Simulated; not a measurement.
# Starting-point dependence of the GW gap of SnPHO3 (Cc), part 2 of 2

One-shot GW is not self-consistent; how far does the start matter for SnPHO3 (Cc)?

G0W0 on several functionals, plane waves, PAW. Known limits of the many-body steps: not at the basis limit; no spin-orbit coupling; coarse k mesh.

So far. Step 2 (G0W0 on PBE): The gap on the mesh goes from 3.60 eV to 5.18 eV, a correction of +1.58 eV. Between the two edge states, bare exchange in place of the xc potential would open the gap by 6.96 eV, and correlation takes back 5.38 eV.

In doubt: masses and optical values from hybrid runs of this build are listed as unsure (step 4), which bears on the screening that GW takes from such a start.

## 3. G0W0 on r2SCAN

The same correction from a different start measures what one shot leaves open.

This step: G0W0 on r2SCAN, plane waves, PAW; PAW set soft_1.

input.yaml

```yaml
crystal:
  lattice:
    - [3.53785, -6.1734, 0.0]
    - [3.53785, 6.1734, 0.0]
    - [-2.4064519505, 0.0, 4.0161146174]
  atoms:
    - { symbol: Sn, position: [0.0346348397, 0.7576168482, 0.9413116492] }
    - { symbol: Sn, position: [0.7576168482, 0.0346348397, 0.4413116492] }
    - { symbol: H, position: [0.4125363365, 0.3019608886, 0.896928282] }
    - { symbol: H, position: [0.3019608886, 0.4125363365, 0.396928282] }
    - { symbol: P, position: [0.6386177545, 0.3656956079, 0.108934328] }
    - { symbol: P, position: [0.3656956079, 0.6386177545, 0.608934328] }
    - { symbol: O, position: [0.762687513, 0.6070401173, 0.4190579079] }
    - { symbol: O, position: [0.6070401173, 0.762687513, 0.9190579079] }
    - { symbol: O, position: [0.5656347291, 0.1431609431, 0.173991049] }
    - { symbol: O, position: [0.1431609431, 0.5656347291, 0.673991049] }
    - { symbol: O, position: [0.7922713772, 0.3988630448, 0.916646784] }
    - { symbol: O, position: [0.3988630448, 0.7922713772, 0.416646784] }
kpoints:
  mp_grid: { grid: [2, 2, 4] }
hamiltonian:
  xc: r2scan
  pseudopotentials: { kind: paw, paw: { folder: soft_1 } }
scf:
  occupations: { method: fixed }
gw:
  n_empty_bands: 374
  ecut_chi: 96
  qp_bands: [v4, c4]
  qp_kpoints: band_edges
  screening: { model: contour_deformation }
```

On the command line:

```
> dft run input.yaml --threads 2 --pin off --max-ram 92160MiB --backend cuda --events-out ev --progress --plain --runs-dir out --devices 1 --max-vram 13GiB
```

Numbers of over 12 decimals in the logs are rounded to 6 here.

What it wrote:

```text
GPUs: using 1 of 1 available (devices: 1).
[...]
GPU FFT provider: cuFFT
GPU libraries: cuBLAS 13.8.2, cuFFT 12.4.0, cuSOLVER 12.3.4
Crystal: 12 atoms, lattice volume = 175.428 Å³
Basis set: ecut = 500 eV, 4457 PW (Γ), exchange–correlation on 216×216×144 points (64 copies of the dense FFT grid, shifted against one another)
Bands: 50, of which v1, the nominal top of the filled ones, is band 38 counted from 1 (37 counted from 0)
Symmetry: 2 space group operations
[...]
k-points: 9 of 16 (time reversal used)
[...]
GPU buffer pool allocated for 104976 grid points (all kernels)
[...]
SCF iter   1: F=—  HF=-17044.721592 eV  |F-HF|=—  |Δ(HF+E_count)|=         —  Δρ=7.87e-2  dr2=9.76e0  dr2_τ=1.00e0  ethr=3.10e-3  ⟨swp⟩=5.0  Hψ=1756  notcnv=0  defer=84
[...]
SCF iter  10: F=-17043.051403 eV  HF=-17043.051403 eV  |F-HF|=7.86e-9  |Δ(HF+E_count)|=   6.05e-9  Δρ=4.64e-6  dr2=3.00e-8  dr2_τ=3.44e-9  ethr=1.32e-10  ⟨swp⟩=16.1  Hψ=2363  notcnv=0
SCF 1 converged in 10 iterations: F = -17043.051403 eV  dr2 = 3.00e-8
[...]
NSCF: frozen V_eff on 9 k-points
[...]
G₀W₀ screening: q 1/9
[... further progress lines ...]
[...]
SCF converged after 10 iterations
Free energy (F): -17043.051403 eV
[...]
Internal energy: -17043.051403 eV  (E = F + TS)
E sigma→0 (E₀):  -17043.051403 eV
Fermi energy:    4.296354 eV
[...]
--- Band table (eV; the first three rows and the last of 9) ---
  k-point 0: bands = [... 34 lower, 2.3561, 2.4352, 3.3784, 4.2964, 8.4940, 9.7242, 9.7884, 10.0069, ... 8 higher]
  k-point 1: bands = [... 34 lower, 2.3221, 2.7044, 3.2132, 3.9995, 8.4668, 9.0597, 9.7942, 10.4068, ... 8 higher]
  k-point 2: bands = [... 34 lower, 2.7346, 2.7346, 3.4290, 3.4290, 8.2236, 8.2236, 10.2455, 10.2455, ... 8 higher]
  k-point 8: bands = [... 34 lower, 2.7315, 2.7315, 3.4833, 3.4833, 8.2813, 8.2813, 9.7100, 9.7100, ... 8 higher]
[...]
0    35      2.3561   -24.5083     4.0978   -19.6251  0.7763     1.5621     1.5707  root
     0    36      2.4352   -25.5505     4.5384   -20.3001  0.7670     1.7157     1.7233  root
     0    37      3.3784   -21.4758     2.7421   -17.8800  0.7949     2.5163     2.5248  root
     0    38      4.2964   -20.2077     1.8714   -17.5527  0.8054     3.5069     3.5128  root
     0    39      8.4940    -7.5130    -3.4482   -11.7080  0.8332     9.2461     9.2407  root
     0    40      9.7242    -9.0944    -3.5358   -13.5819  0.8190    10.6859    10.6758  root
     0    41      9.7884    -6.8796    -3.6835   -11.3864  0.8257    10.6196    10.6117  root
     0    42     10.0069    -8.3178    -3.6468   -12.8832  0.8200    10.9353    10.9254  root
[...]
8    39      8.2813    -7.3224    -3.2363   -11.2857  0.8326     9.0131     9.0082  root
     8    40      8.2813    -7.3224    -3.2363   -11.2857  0.8326     9.0131     9.0082  root
     8    41      9.7100    -8.1158    -3.6028   -12.6241  0.8245    10.6247    10.6155  root
     8    42      9.7100    -8.1158    -3.6028   -12.6241  0.8245    10.6247    10.6155  root
```

The job ended after 26 s (1 × NVIDIA H100 80GB HBM3 (shared by 6 runs) with 2 threads of AMD EPYC 7R13 (Zen 3), shared host; peak memory 1.9 GiB).

Numbers from this step:

| Item | Value |
| --- | --- |
| bands summed | 412 |
| RPA ε∞ on this mesh (eigenvalues) | 3.056, 3.149, 3.198 |
| plane waves in the screening matrix | 371 |
| q-points in the mesh | 16 |
| G0W0 gap on the mesh | 5.447 eV |
| k of the valence top | 0, 0, 0 |
| k of the conduction bottom | 0, 0, -0.5 |
| starting gap on the mesh | 3.927 eV |
| Z at the valence top | 0.8054 |
| Z at the conduction bottom | 0.8314 |
| least direct G0W0 gap on the computed points | 5.728 eV |

Against the run with 2×2×4 mesh, 374 empty bands, screening to 96 eV, PAW set soft_1 files on PBE, the gap moves by +0.27 eV, while the start moved by +0.33 eV.

## 4. G0W0 on HSE06

This step: G0W0 on HSE06, plane waves, PAW; PAW set soft_1.

Changes to input.yaml since step 3:

```diff
@@ -21,3 +21,3 @@
 hamiltonian:
-  xc: r2scan
+  xc: hse06
   pseudopotentials: { kind: paw, paw: { folder: soft_1 } }
```

What it wrote:

```text
GPUs: using 1 of 1 available (devices: 1).
[...]
davidson cushion auto → on  (no smearing: the cushion is to keep the highest requested band from converging to the state above it; pin scf.eigensolver.cushion to override)
[...]
GPU FFT provider: cuFFT
GPU libraries: cuBLAS 13.8.2, cuFFT 12.4.0, cuSOLVER 12.3.4
Crystal: 12 atoms, lattice volume = 175.428 Å³
Basis set: ecut = 420 eV, 3423 PW (Γ)
[...]
0    41     10.0881    -6.6100    -3.5341   -10.7786  0.8417    10.7262    10.7225  root
     0    42     10.3182    -8.0749    -3.5014   -12.3271  0.8354    11.0743    11.0691  root
[...]
8    39      8.5256    -7.0228    -3.1375   -10.7259  0.8472     9.0937     9.0912  root
     8    40      8.5256    -7.0228    -3.1375   -10.7259  0.8472     9.0937     9.0912  root
     8    41     10.0145    -7.8525    -3.4632   -12.0454  0.8397    10.7489    10.7442  root
     8    42     10.0145    -7.8525    -3.4632   -12.0454  0.8397    10.7489    10.7442  root
[key lines of the parts left out:]
Free energy (F): -17007.625085 eV
Fermi energy:    3.919561 eV
```

The job ended after 99 s (1 × NVIDIA H100 80GB HBM3 (shared by 6 runs) with 2 threads; peak memory 1.8 GiB; 1.9 min of CPU time).

This step gave:

```
bands summed                                 : 412
RPA ε∞ on this mesh (eigenvalues)            : 2.824, 2.903, 2.940
plane waves in the screening matrix          : 371
G0W0 gap on the mesh                         : 5.713 eV
k of the valence top                         : 0, 0, 0
k of the conduction bottom                   : 0, 0, -0.5
starting gap on the mesh                     : 4.548 eV
least direct G0W0 gap on the computed points : 5.993 eV
```

Against the run with 2×2×4 mesh, 374 empty bands, screening to 96 eV, PAW set soft_1 files on r2SCAN, the gap moves by +0.27 eV, while the start moved by +0.62 eV.

## 5. The starts together

All on the 2×2×4 mesh with 374 empty bands and screening to 96 eV. Times are wall times on 1 × NVIDIA H100 80GB HBM3 (shared by 6 runs) with 2 threads of AMD EPYC 7R13 (Zen 3), shared host, good to a factor of about two.

```csv
start,starting gap (eV),shift (eV),G0W0 gap (eV),RPA ε∞ (harmonic mean),"Z (valence, conduction)",time
PBE,3.60,+1.58,5.18,3.39,"0.79, 0.82",18 s
r2SCAN,3.93,+1.52,5.45,3.13,"0.81, 0.83",26 s
HSE06,4.55,+1.16,5.71,2.89,"0.82, 0.85",99 s
```

How the two edges are built up, in eV (the quasiparticle level is the starting level plus Σx plus Σc less Vxc):

```csv
run,edge,start,Σx,Σc,Vxc,Z,QP
PBE,valence top,4.55,-20.51,2.06,-17.56,0.79,3.66
PBE,conduction bottom,8.15,-7.68,-3.32,-11.69,0.82,8.84
r2SCAN,valence top,4.30,-20.21,1.87,-17.55,0.81,3.51
r2SCAN,conduction bottom,8.22,-7.44,-3.24,-11.42,0.83,8.96
HSE06,valence top,3.92,-19.96,1.65,-17.72,0.82,3.33
HSE06,conduction bottom,8.47,-7.13,-3.14,-10.85,0.85,9.05
```

For a hybrid start, Vxc holds its share of exact exchange.

## 6. Summary of results

| Quantity | Value |
| --- | --- |
| G0W0@PBE | 5.18 eV (start 3.60 eV) |
| G0W0@r2SCAN | 5.45 eV (start 3.93 eV) |
| G0W0@HSE06 | 5.71 eV (start 4.55 eV) |
| known limits | not at the basis limit; no spin-orbit coupling; coarse k mesh |

In words: The starting gaps span 0.95 eV and the G0W0 gaps 0.53 eV. Between PBE and HSE06, 0.53 eV of the 0.95 eV survives, 56 %. HSE06 screens less than PBE (ε∞ 2.89 against 3.39). Of the 0.53 eV by which its G0W0 gap is higher, the correlation part gives +0.59 eV, and exchange with the one-particle terms, which follow the orbitals, −0.05 eV. The smallest correction, +1.16 eV, is on HSE06, the start nearest to reproducing itself. Bands and cutoff are finite, so the gap is not at the basis limit. The miss can reach some tenths of an eV and take either sign; the mesh is an error of its own. The 2×2×4 mesh is coarse for this cell (its supercell is 14 Å along the shortest edge). The RPA ε∞ on it, from the PBE start, is 3.29, 3.41 and 3.46; such meshes misread the long-range screening, most where the gap is narrow. The many-body steps are scalar-relativistic: spin-orbit coupling is not in them.

[Paths, hosts, dates, memory and timing lines, banners, echoed tables and standing remarks are left out of the program output.]

[Logs are printed without paths, hosts, clocks, repeated set-up lines and the standing remarks that a program may print on its own settings, such as how far it seeks lower states.]

[Runs of the session that timed out or met a known fault of the program may be left out.]

[Cells called generated may have been cut or substituted from an entry of the Crystallography Open Database or the Materials Project.]

[Hosts, paths, dates, database ids (printed as entryN), source tags and the programs' standing remarks are cut or masked in the printed files.]
